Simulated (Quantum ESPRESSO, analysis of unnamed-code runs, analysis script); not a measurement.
Computed results, one entry a study.

**How much does a low cutoff cost V_O in Li2O (Fm-3m)? (Quantum ESPRESSO)**

The cell holds 80 atoms: 54 Li and 26 O. Its edges and angles: a = 9.651 Å, b = 9.651 Å, c = 9.651 Å, α = 60.0°, β = 60.0°, γ = 60.0°. It derives from Li2O (space group Fm-3m). Nearest the centre at fractional (0.667, 0.333, 0.667): Li40 at 2.27 Å, Li62 at 2.27 Å, Li34 at 2.27 Å, Li68 at 2.28 Å, Li44 at 2.28 Å, Li31 at 2.28 Å, Li58 at 2.29 Å, Li71 at 2.29 Å. The cell carries charge +2.

| Item | Value |
| --- | --- |
| method | Quantum ESPRESSO plane-wave DFT, PBEsol, GBRV 1.5 PBEsol potentials; relaxation of all atoms of a defect supercell at fixed charge in a uniform background (and 2 further levels or steps) |
| program | Quantum ESPRESSO 7.5 and analysis script |
| settings of one run | k points one point (1/4, 1/4, 1/4), cutoff 367.354 eV, 162 bands, potential files Li: li_pbesol_v1.4.uspp.F.UPF, O: o_pbesol_v1.2.uspp.F.UPF, valence Li: 3.0, O: 6.0 e, potential kinds Li: us, O: us, strain -0.007 linear, eps taken at zero strain, pp set GBRV 1.5 PBEsol, ecut scale 0.6, cell from relaxed with Quantum ESPRESSO at this level in an earlier run |
| cost | 6 runs, 34 min in all on 4 MPI ranks of Arm Neoverse V1, shared host (the runs of this entry) |
| notes | The cell carries charge +2 in a uniform background. What this leaves open: one k-point off the zone centre stands for the whole zone; PBEsol makes the gap too small and tends to spread out bound carriers. |
| difference in the gap | 0.052 eV |
| largest difference in a level | 0.060 eV |
| largest difference in a formation energy | 0.135 eV |

The corrected levels differ by at most 0.060 eV, at (+1/0), the gaps by 0.052 eV and the formation energies by 0.135 eV. The cutoff of 27 Ry gives (+2/+1) at 1.13 and (+1/0) at 2.47 eV above the valence top, in a gap of 4.88 eV (charges 0 to +2 were run).

[Hosts, paths, dates, database ids (printed as entryN), source tags and the programs' standing remarks are cut or masked in the printed files.]
